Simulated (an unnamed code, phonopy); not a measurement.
## KCl (Sylvite): free energy at 0 K against volume, fitted and tested on a withheld row

System: KCl (Sylvite), 1 K and 1 Cl in the cell, space group Fm-3m. From the study “How KCl (Sylvite, Fm-3m) expands on warming”.

Method: DFT r2SCAN, scalar-relativistic, plane waves, PAW (unnamed code).

The table, with one value held back:

| volume (Å³/atom) | free energy at 0 K (meV/atom) |
| --- | --- |
| 31.161 | 2.24 |
| 31.631 | ? |
| 32.052 | 2.67 |
| 32.969 | 5.85 |
| 33.912 | 11.54 |
| 34.882 | 19.54 |
| 35.879 | 29.63 |

Choose a law, fit it, and give the withheld free energy at 0 K (volume = 31.631 Å³/atom).

**Law.** Energy against volume follows the Birch–Murnaghan form, which is a polynomial in the Eulerian strain: third order, a cubic in t = (V/32.969)^(−2/3) − 1. In symbols, E = c0 + c1 t + c2 t² + c3 t³, with free energy at 0 K in meV/atom.

**Fit.** Least squares on 6 rows gives c0 = 5.8482, c1 = -237.88, c2 = 3677.23 and c3 = 1913.3.

| volume (Å³/atom) | t | computed | fit | computed − fit |
| --- | --- | --- | --- | --- |
| 31.161 | 0.038316 | 2.24 | 2.240 | 0.000 |
| 32.052 | 0.018983 | 2.67 | 2.671 | -0.001 |
| 32.969 | 0 | 5.85 | 5.848 | 0.002 |
| 33.912 | -0.018625 | 11.54 | 11.542 | -0.002 |
| 34.882 | -0.036904 | 19.54 | 19.539 | 0.001 |
| 35.879 | -0.054829 | 29.63 | 29.630 | 0.000 |

The slope vanishes at t = 0.03157, so the minimum lies at V = 32.969 × (1 + t)^(−3/2) = 31.47 Å³/atom. There B = V d²E/dV² = (4/9)(1 + t)² (d²E/dt²) / V = 18.6 GPa.

**Prediction.** At volume = 31.631 Å³/atom, t = 0.028005, so the law predicts 2.112 meV/atom. The computed value is 2.11 meV/atom, within one unit of its last digit of the prediction. The row lies between fitted rows, so this is an interpolation. The miss is of the size of the rounding of the printed values.

Wall times in the study that this comes from, which may hold more runs than are used here (unnamed code, r2SCAN, KCl, 2 atoms), all on 8 threads of Arm Neoverse V2, shared host:

| run | k-mesh | cutoff | q-mesh | wall time |
| --- | --- | --- | --- | --- |
| SCF | 6×6×6 | 500 eV | – | 1.1 s |
| cell relaxation | 6×6×6 | 500 eV | – | 1.2 s |
| cell relaxation | 8×8×8 | 500 eV | – | 1.6 s |
| DFPT phonons and thermal expansion | 8×8×8 | 580 eV | 4×4×4 | 48 min |

[Hosts, paths, dates, database ids (printed as entryN), source tags and the programs' standing remarks are cut or masked in the printed files.]

[A step with changed settings may run another functional than the one named; its input shows which.]
